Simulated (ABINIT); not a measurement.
# A GW chain in ABINIT: K2Te (Fm-3m), part 2 of 3

How does a plane-wave GW calculation on K2Te (Fm-3m) run from the first input to the gap?

ABINIT 10.8.3; LDA and many-body steps on it, plane waves. Known limits of the many-body steps: not at the basis limit; exchange with frozen shells missing; no spin-orbit coupling; coarse k mesh.

So far. Step 2 (Ground state): The gap is indirect, with the least direct gap 0.06 eV higher.

The database entry behind the starting cell differs from later determinations by our own check (0.1 to 0.3 % short, probably kX units), so it need not match the best structure at ambient conditions.

**3. Bands along the symmetry lines**

Level of this step: DFT, LDA, plane waves, norm-conserving pseudopotentials (ABINIT).

The cheap functional maps the bands first; the places of the edges decide which points the dearer methods must see.

run.abi reads:

```
acell 3*1.0 Angstrom
rprim 
  -0.000000000000 4.076000000000 4.076000000000
  4.076000000000 -0.000000000000 4.076000000000
  4.076000000000 4.076000000000 -0.000000000000
ntypat 2
znucl 19 52
natom 3
typat 1 1 2
xred 
  0.250000000000 0.250000000000 0.250000000000
  0.750000000000 0.750000000000 0.750000000000
  0.000000000000 0.000000000000 0.000000000000
pp_dirpath "pseudos"
pseudos "K.upf, Te.upf"
ecut 34
iscf -2
irdden 1
kptopt 0
nkpt 50
kpt 
  0.00000000 0.00000000 0.00000000
  0.06250000 0.00000000 0.06250000
  0.12500000 0.00000000 0.12500000
  0.18750000 0.00000000 0.18750000
  0.25000000 0.00000000 0.25000000
  0.31250000 0.00000000 0.31250000
  0.37500000 0.00000000 0.37500000
  0.43750000 0.00000000 0.43750000
  0.50000000 0.00000000 0.50000000
  0.51562500 0.03125000 0.51562500
  0.53125000 0.06250000 0.53125000
  0.54687500 0.09375000 0.54687500
  0.56250000 0.12500000 0.56250000
  0.57812500 0.15625000 0.57812500
  0.59375000 0.18750000 0.59375000
  0.60937500 0.21875000 0.60937500
  0.62500000 0.25000000 0.62500000
  0.37500000 0.37500000 0.75000000
  0.32812500 0.32812500 0.65625000
  0.28125000 0.28125000 0.56250000
  0.23437500 0.23437500 0.46875000
  0.18750000 0.18750000 0.37500000
  0.14062500 0.14062500 0.28125000
  0.09375000 0.09375000 0.18750000
  0.04687500 0.04687500 0.09375000
  0.00000000 0.00000000 0.00000000
  0.06250000 0.06250000 0.06250000
  0.12500000 0.12500000 0.12500000
  0.18750000 0.18750000 0.18750000
  0.25000000 0.25000000 0.25000000
  0.31250000 0.31250000 0.31250000
  0.37500000 0.37500000 0.37500000
  0.43750000 0.43750000 0.43750000
  0.50000000 0.50000000 0.50000000
  0.50000000 0.46875000 0.53125000
  0.50000000 0.43750000 0.56250000
  0.50000000 0.40625000 0.59375000
  0.50000000 0.37500000 0.62500000
  0.50000000 0.34375000 0.65625000
  0.50000000 0.31250000 0.68750000
  0.50000000 0.28125000 0.71875000
  0.50000000 0.25000000 0.75000000
  0.50000000 0.21875000 0.71875000
  0.50000000 0.18750000 0.68750000
  0.50000000 0.15625000 0.65625000
  0.50000000 0.12500000 0.62500000
  0.50000000 0.09375000 0.59375000
  0.50000000 0.06250000 0.56250000
  0.50000000 0.03125000 0.53125000
  0.50000000 0.00000000 0.50000000
istwfk *1
nband 24
nbdbuf 2
tolwfr 1e-08
nstep 40
prtwf 0
prtvol 0
indata_prefix "in"
outdata_prefix "out"
tmpdata_prefix "tmp"
```

Run with:

```console
$ OMP_NUM_THREADS=1 mpirun -n 4 abinit run.abi > log
```

Numbers of over 12 decimals in the logs are rounded to 6 here.

The program printed:

```text
.Version 10.8.3 of ABINIT. v10.8.2 released Aug 2026.

 Symmetries : space group Fm -3 m (#225); Bravais cF (face-center cubic)
[... echo of the input left out ...]
== DATASET  1 ==================================================================
-   mpi_nproc: 4, omp_nthreads: 1 (-1 if OMP is not activated)

--- !DatasetInfo
iteration_state: {dtset: 1, }
dimensions: {natom: 3, nkpt: 50, mband: 24, nsppol: 1, nspinor: 1, nspden: 1, mpw: 8694, }
cutoff_energies: {ecut:  34.0, pawecutdg:  -1.0, }
electrons: {nelect:   3.40000000E+01, charge:   0.00000000E+00, occopt:   1.00000000E+00, tsmear:   1.00000000E-02, }

 Real(R)+Recip(G) space primitive vectors, cartesian coordinates (Bohr,Bohr^-1):
 R(1)=  0.0000000  7.7025237  7.7025237  G(1)= -0.0649138  0.0649138  0.0649138
 R(2)=  7.7025237  0.0000000  7.7025237  G(2)=  0.0649138 -0.0649138  0.0649138
 R(3)=  7.7025237  7.7025237  0.0000000  G(3)=  0.0649138  0.0649138 -0.0649138
 Unit cell volume ucvol=  9.1396407E+02 bohr^3
 Angles (23,13,12)=  6.00000000E+01  6.00000000E+01  6.00000000E+01 degrees

 getcut: wavevector=  0.0000  0.0000  0.0000  ngfft=  60  60  60
         ecut(hartree)=     34.000   => boxcut(ratio)=   2.09845

--- Pseudopotential description ------------------------------------------------
- K Generated using ONCVPSP code by D. R. Hamann
- 19.00000   9.00000  180309                  znucl, zion, pspdat
12 -1012 2 -1 2170                            pspcod,pspxc,lmax,lloc,mmax
     nproj     2     2     2
  pspatm : epsatm=    8.21740868
         --- l  ekb(1:nproj) -->
             0   10.940065    0.829722
             1    4.437415    0.568178
             2   -3.386874   -1.066382
 pspatm: atomic psp has been read  and splines computed

- Te Generated using ONCVPSP code by D. R. Hamann
- 52.00000  16.00000  180309                  znucl, zion, pspdat
12 -1012 2 -1 1278                            pspcod,pspxc,lmax,lloc,mmax
     nproj     2     2     2
  pspatm : epsatm=   36.15519577
         --- l  ekb(1:nproj) -->
[...]
pspatm: atomic psp has been read  and splines computed

--------------------------------------------------------------------------------

================================================================================
 prteigrs : about to open file out_EIG
 Non-SCF case, kpt    1 (  0.00000  0.00000  0.00000), residuals and eigenvalues=
  2.16E-09  4.57E-09  5.20E-09  2.32E-09  9.45E-09  7.92E-09  5.97E-09  2.50E-09
  7.69E-09  9.23E-09  5.14E-09  4.79E-09  7.17E-09  7.35E-09  4.20E-09  6.70E-09
  6.86E-09  4.23E-09  5.15E-09  6.65E-09  6.41E-09  7.84E-09  8.04E-09  6.70E-09
 -1.2253E+00 -1.2253E+00 -1.2253E+00 -1.2252E+00 -1.2252E+00 -1.0425E+00
 -1.0414E+00 -4.4508E-01 -4.4508E-01 -4.4508E-01 -4.4091E-01 -4.4091E-01
 -4.4091E-01 -2.8659E-01  2.8780E-02  2.8780E-02  2.8780E-02  1.0301E-01
[...]
Non-SCF case, kpt    2 (  0.06250  0.00000  0.06250), residuals and eigenvalues=
[...]
Non-SCF case, kpt    3 (  0.12500  0.00000  0.12500), residuals and eigenvalues=
[...]
Non-SCF case, kpt   49 (  0.50000  0.03125  0.53125), residuals and eigenvalues=
[...]
Non-SCF case, kpt   50 (  0.50000  0.00000  0.50000), residuals and eigenvalues=
[...]
-4.3975E-01 -2.8028E-01  7.4977E-04  3.0105E-02  3.0105E-02  1.4063E-01
  1.8288E-01  2.4614E-01  2.5947E-01  2.6898E-01  2.6898E-01  2.8374E-01

--- !ResultsGS
iteration_state: {dtset: 1, }
comment   : Summary of ground state results
lattice_vectors:
- [ -0.0000000,   7.7025237,   7.7025237, ]
- [  7.7025237,  -0.0000000,   7.7025237, ]
- [  7.7025237,   7.7025237,  -0.0000000, ]
lattice_lengths: [  10.89301,   10.89301,   10.89301, ]
lattice_angles: [ 60.000,  60.000,  60.000, ] # degrees, (23, 13, 12)
lattice_volume:   9.1396407E+02
convergence: {deltae:  0.000E+00, res2:  0.000E+00, residm:  9.996E-09, diffor:  0.000E+00, }
etotal    :  -1.64586413E+02
entropy   :   0.00000000E+00
fermie    :   3.09323110E-02
cartesian_stress_tensor: null
pressure_GPa: null
xred      :
- [  2.5000E-01,   2.5000E-01,   2.5000E-01,  K]
- [  7.5000E-01,   7.5000E-01,   7.5000E-01,  K]
- [  0.0000E+00,   0.0000E+00,   0.0000E+00, Te]
cartesian_forces: null
force_length_stats: {min: null, max: null, mean: null, }

 Integrated electronic density in atomic spheres:
 ------------------------------------------------
 Atom  Sphere_radius  Integrated_density
[...]
================================================================================

 ----iterations are completed or convergence reached----

 Mean square residual over all n,k,spin=   60.902E-10; max=  99.962E-10
 reduced coordinates (array xred) for    3 atoms
[...]
0.750000000000      0.750000000000      0.750000000000
       0.000000000000      0.000000000000      0.000000000000

 cartesian coordinates (angstrom) at end:
    1      2.038000     2.038000     2.038000
    2      6.114000     6.114000     6.114000
    3      0.000000     0.000000     0.000000
 length scales=  1.889726125908  1.889726125908  1.889726125908 bohr
              =  1.000000000000  1.000000000000  1.000000000000 angstroms
 prteigrs : about to open file out_EIG
 Eigenvalues (hartree) for nkpt=  50  k points:
 kpt#   1, nband= 24, wtk=  1.00000, kpt=  0.0000  0.0000  0.0000 (reduced coord)
[...]
kpt#   2, nband= 24, wtk=  1.00000, kpt=  0.0625  0.0000  0.0625 (reduced coord)
[...]
kpt#   3, nband= 24, wtk=  1.00000, kpt=  0.1250  0.0000  0.1250 (reduced coord)
[...]
kpt#  49, nband= 24, wtk=  1.00000, kpt=  0.5000  0.0313  0.5313 (reduced coord)
[...]
kpt#  50, nband= 24, wtk=  1.00000, kpt=  0.5000  0.0000  0.5000 (reduced coord)
[...]
-0.44611   -0.44611   -0.44026   -0.44026   -0.43975   -0.28028    0.00075    0.03011
   0.03011    0.14063    0.18288    0.24614    0.25947    0.26898    0.26898    0.28374

== END DATASET(S) ==============================================================
================================================================================

 -outvars: echo values of variables after computation  --------
            nband          24
             nkpt          50
          spgroup         225
 [... the other variables as echoed above ...]

 Calculation completed.
```

Numbers from this step:

```
gap                        : 1.961 eV
k of the valence top       : 0.2812, 0.2812, 0.5625
k of the conduction bottom : 0, 0, 0
least direct gap           : 2.020 eV
```

The gap is 1.961 eV, as in the run before at this level.

The electronic bands at the labelled points (eV, zero at the top of the highest filled band):

```csv
point,band 14,band 15,band 16,band 17,band 18,band 19,band 20,band 21
Γ,-8.64,-0.06,-0.06,-0.06,1.96,4.85,4.85,6.39
halfway,-8.55,-0.57,-0.04,-0.04,3.21,4.35,5.02,5.25
X,-8.47,-0.82,-0.02,-0.02,2.98,4.13,5.86,6.22
halfway,-8.47,-0.77,-0.10,-0.02,3.06,4.24,5.86,5.96
U,-8.47,-0.63,-0.29,-0.01,3.28,4.44,5.59,5.69
jump to K,-8.47,-0.63,-0.29,-0.01,3.28,4.44,5.59,5.69
halfway,-8.55,-0.54,-0.12,-0.01,3.36,4.61,4.77,5.44
Γ,-8.64,-0.06,-0.06,-0.06,1.96,4.85,4.85,6.39
halfway,-8.57,-0.50,-0.03,-0.03,2.98,4.83,4.83,5.53
L,-8.51,-0.75,0.00,0.00,3.78,4.49,4.87,4.87
halfway,-8.49,-0.62,-0.25,-0.01,3.69,4.37,5.12,5.19
W,-8.47,-0.46,-0.46,-0.05,3.29,4.90,4.90,5.48
halfway,-8.47,-0.72,-0.16,-0.04,3.12,4.35,5.59,5.91
X,-8.47,-0.82,-0.02,-0.02,2.98,4.13,5.86,6.22
```

The electronic bands as a text plot (rows in eV, shown from -8.0 to 5.9 only):

```
    5.6 |    +  +++++++++++++++++++         +          ++++++++++
    5.0 |+++++++  +         +++++++++++++++++++++++++++++++++
    4.4 |  ++++++++++++++++++++++               ++++ +++    +++++
    3.8 |                   ++++                +++++++
    3.3 |     ++++++++++++++    +           ++++       ++++++++++
    2.7 |  +++                   ++++      +
    2.1 |++                          ++++++
    1.5 |
    1.0 |
    0.4 |
   -0.2 |********************************************************
   -0.8 |     ************* *****           *************  ******
   -1.4 |
   -1.9 |
   -2.5 |
   -3.1 |
   -3.7 |
   -4.2 |
   -4.8 |
   -5.4 |
   -6.0 |
   -6.6 |
   -7.1 |
   -7.7 |
         Γ           X  U|K            Γ         L        W     X
```

**4. Empty states on the mesh, 2×2×2 mesh, 91 bands**

The sums over transitions need many empty states on a uniform mesh; this step solves for them.

run.abi reads:

```
acell 3*1.0 Angstrom
rprim 
  -0.000000000000 4.076000000000 4.076000000000
  4.076000000000 -0.000000000000 4.076000000000
  4.076000000000 4.076000000000 -0.000000000000
ntypat 2
znucl 19 52
natom 3
typat 1 1 2
xred 
  0.250000000000 0.250000000000 0.250000000000
  0.750000000000 0.750000000000 0.750000000000
  0.000000000000 0.000000000000 0.000000000000
pp_dirpath "pseudos"
pseudos "K.upf, Te.upf"
ecut 34
ngkpt 2 2 2
nshiftk 1
shiftk 0 0 0
kptopt 1
chksymbreak 0
iscf -2
irdden 1
istwfk *1
nband 91
nbdbuf 8
tolwfr 1e-09
nstep 60
prtvol 0
indata_prefix "in"
outdata_prefix "out"
tmpdata_prefix "tmp"
```

The program printed:

```text
.Version 10.8.3 of ABINIT. v10.8.2 released Aug 2026.

 Symmetries : space group Fm -3 m (#225); Bravais cF (face-center cubic)
[... echo of the input left out ...]
== DATASET  1 ==================================================================
-   mpi_nproc: 4, omp_nthreads: 1 (-1 if OMP is not activated)
-    --> not optimal distribution: autoparal keyword recommended in input file <--

--- !DatasetInfo
iteration_state: {dtset: 1, }
dimensions: {natom: 3, nkpt: 3, mband: 91, nsppol: 1, nspinor: 1, nspden: 1, mpw: 8694, }
cutoff_energies: {ecut:  34.0, pawecutdg:  -1.0, }
electrons: {nelect:   3.40000000E+01, charge:   0.00000000E+00, occopt:   1.00000000E+00, tsmear:   1.00000000E-02, }

 Real(R)+Recip(G) space primitive vectors, cartesian coordinates (Bohr,Bohr^-1):
 R(1)=  0.0000000  7.7025237  7.7025237  G(1)= -0.0649138  0.0649138  0.0649138
 R(2)=  7.7025237  0.0000000  7.7025237  G(2)=  0.0649138 -0.0649138  0.0649138
 R(3)=  7.7025237  7.7025237  0.0000000  G(3)=  0.0649138  0.0649138 -0.0649138
 Unit cell volume ucvol=  9.1396407E+02 bohr^3
 Angles (23,13,12)=  6.00000000E+01  6.00000000E+01  6.00000000E+01 degrees

 getcut: wavevector=  0.0000  0.0000  0.0000  ngfft=  60  60  60
         ecut(hartree)=     34.000   => boxcut(ratio)=   2.09845

--- Pseudopotential description ------------------------------------------------
- K Generated using ONCVPSP code by D. R. Hamann
- 19.00000   9.00000  180309                  znucl, zion, pspdat
12 -1012 2 -1 2170                            pspcod,pspxc,lmax,lloc,mmax
     nproj     2     2     2
  pspatm : epsatm=    8.21740868
         --- l  ekb(1:nproj) -->
             0   10.940065    0.829722
             1    4.437415    0.568178
             2   -3.386874   -1.066382
 pspatm: atomic psp has been read  and splines computed

- Te Generated using ONCVPSP code by D. R. Hamann
- 52.00000  16.00000  180309                  znucl, zion, pspdat
12 -1012 2 -1 1278                            pspcod,pspxc,lmax,lloc,mmax
     nproj     2     2     2
  pspatm : epsatm=   36.15519577
         --- l  ekb(1:nproj) -->
[...]
pspatm: atomic psp has been read  and splines computed

--------------------------------------------------------------------------------

================================================================================
 prteigrs : about to open file out_EIG
 Non-SCF case, kpt    1 (  0.00000  0.00000  0.00000), residuals and eigenvalues=
  1.51E-10  1.21E-10  1.91E-10  1.26E-10  1.36E-10  2.06E-10  6.64E-10  2.18E-10
  2.99E-10  6.60E-10  8.17E-11  2.71E-10  5.71E-10  8.55E-10  7.16E-11  2.41E-10
  4.65E-10  1.81E-10  1.40E-10  3.53E-10  3.04E-10  4.98E-10  9.79E-10  2.35E-10
[...]
-1.2253E+00 -1.2253E+00 -1.2253E+00 -1.2252E+00 -1.2252E+00 -1.0425E+00
 -1.0414E+00 -4.4508E-01 -4.4508E-01 -4.4508E-01 -4.4091E-01 -4.4091E-01
 -4.4091E-01 -2.8659E-01  2.8780E-02  2.8780E-02  2.8780E-02  1.0301E-01
[...]
1.1264E+00  1.1264E+00  1.1558E+00  1.2063E+00  1.2531E+00  1.2531E+00
  1.2531E+00  1.2939E+00  1.2939E+00  1.2939E+00  1.3112E+00  1.3112E+00
  1.4003E+00
 prteigrs : prtvol=0 or 1, do not print more k-points.

--- !ResultsGS
iteration_state: {dtset: 1, }
comment   : Summary of ground state results
lattice_vectors:
- [ -0.0000000,   7.7025237,   7.7025237, ]
- [  7.7025237,  -0.0000000,   7.7025237, ]
- [  7.7025237,   7.7025237,  -0.0000000, ]
lattice_lengths: [  10.89301,   10.89301,   10.89301, ]
lattice_angles: [ 60.000,  60.000,  60.000, ] # degrees, (23, 13, 12)
lattice_volume:   9.1396407E+02
convergence: {deltae:  0.000E+00, res2:  0.000E+00, residm:  9.986E-10, diffor:  0.000E+00, }
etotal    :  -1.64586413E+02
entropy   :   0.00000000E+00
fermie    :   3.09323110E-02
cartesian_stress_tensor: null
pressure_GPa: null
xred      :
- [  2.5000E-01,   2.5000E-01,   2.5000E-01,  K]
- [  7.5000E-01,   7.5000E-01,   7.5000E-01,  K]
- [  0.0000E+00,   0.0000E+00,   0.0000E+00, Te]
cartesian_forces: null
force_length_stats: {min: null, max: null, mean: null, }

 Integrated electronic density in atomic spheres:
 ------------------------------------------------
 Atom  Sphere_radius  Integrated_density
[...]
================================================================================

 ----iterations are completed or convergence reached----

 Mean square residual over all n,k,spin=   45.933E-11; max=  99.855E-11
 reduced coordinates (array xred) for    3 atoms
[...]
0.000000000000      0.000000000000      0.000000000000

 cartesian coordinates (angstrom) at end:
    1      2.038000     2.038000     2.038000
    2      6.114000     6.114000     6.114000
    3      0.000000     0.000000     0.000000
 length scales=  1.889726125908  1.889726125908  1.889726125908 bohr
              =  1.000000000000  1.000000000000  1.000000000000 angstroms
 prteigrs : about to open file out_EIG
 Eigenvalues (hartree) for nkpt=   3  k points:
 kpt#   1, nband= 91, wtk=  0.12500, kpt=  0.0000  0.0000  0.0000 (reduced coord)
[...]
1.04468    1.04468    1.04468    1.11165    1.11165    1.11165    1.12639    1.12639
   1.15578    1.20626    1.25310    1.25310    1.25310    1.29392    1.29392    1.29392
   1.31120    1.31120    1.40029
 prteigrs : prtvol=0 or 1, do not print more k-points.

== END DATASET(S) ==============================================================
================================================================================

 -outvars: echo values of variables after computation  --------
            nband          91
             nkpt           3
          spgroup         225
 [... the other variables as echoed above ...]

 Calculation completed.
```

This step gave:

```yaml
gap: 1.961 eV
k_of_the_valence_top: 0.5, 0, 0
k_of_the_conduction_bottom: 0, 0, 0
least_direct_gap: 2.020 eV
k_points_computed: 3
lowest_point_of_the_top_converged_band_above_the_valence_top: 31.90 eV
```

On this mesh the gap is 1.961 eV.

**5. Screening, 2×2×2 mesh, 83 bands, screening to 98 eV**

The RPA dielectric matrix is built and inverted for each q.

This step: RPA screening on LDA, plane waves, norm-conserving pseudopotentials.

Edit run.abi of step 4 so:

```diff
@@ -21,10 +21,11 @@
 chksymbreak 0
-iscf -2
-irdden 1
 istwfk *1
-nband 91
-nbdbuf 8
-tolwfr 1e-09
-nstep 60
-prtvol 0
+occopt 1
+irdwfk 1
+optdriver 3
+nband 83
+ecuteps 3.6
+inclvkb 2
+awtr 1
+symchi 1
 indata_prefix "in"
```

The program printed:

```text
.Version 10.8.3 of ABINIT. v10.8.2 released Aug 2026.

 Symmetries : space group Fm -3 m (#225); Bravais cF (face-center cubic)
[... echo of the input left out ...]
== DATASET  1 ==================================================================
-   mpi_nproc: 4, omp_nthreads: 1 (-1 if OMP is not activated)

--- !DatasetInfo
iteration_state: {dtset: 1, }
dimensions: {natom: 3, nkpt: 3, mband: 83, nsppol: 1, nspinor: 1, nspden: 1, mpw: 8694, }
cutoff_energies: {ecut:  34.0, pawecutdg:  -1.0, }
electrons: {nelect:   3.40000000E+01, charge:   0.00000000E+00, occopt:   1.00000000E+00, tsmear:   1.00000000E-02, }

 SCREENING: Calculation of the susceptibility and dielectric matrices

 Based on a program developped by R.W. Godby, V. Olevano, G. Onida, and L. Reining.
 Incorporated in ABINIT by V. Olevano, G.-M. Rignanese, and M. Torrent.
.Using double precision arithmetic ; gwpc =  8

[... cell and pseudopotentials left out ...]
--------------------------------------------------------------------------------

 ==== K-mesh for the wavefunctions ====
 Number of points in the irreducible wedge :     3
[... list of points left out ...]
 Together with 48 symmetry operations and time-reversal symmetry
 yields     8 points in the full Brillouin Zone.

 ==== Q-mesh for the screening function ====
 Number of points in the irreducible wedge :     3
[... list of points left out ...]
 Together with 48 symmetry operations and time-reversal symmetry
 yields     8 points in the full Brillouin Zone.

 setmesh: FFT mesh size selected  =    40x   40x   40
          total number of points  =        64000

 vcoul_init : cutoff-mode = AUXILIARY_FUNCTION
 q-points for optical limit:   1
     1)      0.000010    0.000020    0.000030

- screening: taking advantage of time-reversal symmetry
- Maximum band index for partially occupied states nbvw = 17
- Remaining bands to be divided among processors   nbcw = 66
- Number of bands treated by each node ~16

 Number of electrons calculated from density =   34.0000; Expected =   34.0000
 average of density, n =  0.037201
 r_s =    1.8583
 omega_plasma =   18.6050 [eV]

 calculating chi0 at frequencies [eV] :
  1    0.000000E+00    0.000000E+00
  2    0.000000E+00    1.860504E+01

--------------------------------------------------------------------------------
  q-point number  1        q = ( 0.000000, 0.000000, 0.000000) [r.l.u.]
--------------------------------------------------------------------------------
[... chi0 elements left out ...]
 For q-point:  0.000010 0.000020 0.000030
  dielectric constant =   5.1627
  dielectric constant without local fields =   6.3793

  Average fulfillment of the sum rule on Im[epsilon] for q-point    1 :     48.86  [%]
[... wings left out ...]
  q-point number  2        q = ( 0.500000, 0.000000, 0.000000) [r.l.u.]
--------------------------------------------------------------------------------
[... chi0 elements left out ...]
  Average fulfillment of the sum rule on Im[epsilon] for q-point    2 :     55.28  [%]

 [... 1 further q-points ...]
```

Numbers from this step:

```
ε∞ with local fields, on this mesh, along the program's q direction : 5.163
the same without local fields                                       : 6.379
plasma frequency                                                    : 18.61 eV
plane waves in the screening matrix                                 : 307
```

Local fields lower ε∞ by 19 %. On a Γ-centred mesh this coarse the value itself is usually too large, while a short band sum pulls it down.

(Part 2 of 3 ends here.)

[Paths, hosts, dates, memory and timing lines, banners, echoed tables and standing remarks are left out of the program output.]

[Logs are printed without paths, hosts, clocks, repeated set-up lines and the standing remarks that a program may print on its own settings, such as how far it seeks lower states.]

[Runs of the session that timed out or met a known fault of the program may be left out.]

[Hosts, paths, dates, database ids (printed as entryN), source tags and the programs' standing remarks are cut or masked in the printed files.]

[G0W0 gaps are taken among the corrected bands and points alone; a level outside them can change the order at an edge.]

[Where the unnamed code stands beside ABINIT at settings called matched, ABINIT's density can come from a denser mesh and the files from another edition; pairs whose starting gaps differed by over 0.03 eV were left out, so agreement reads better than it is.]
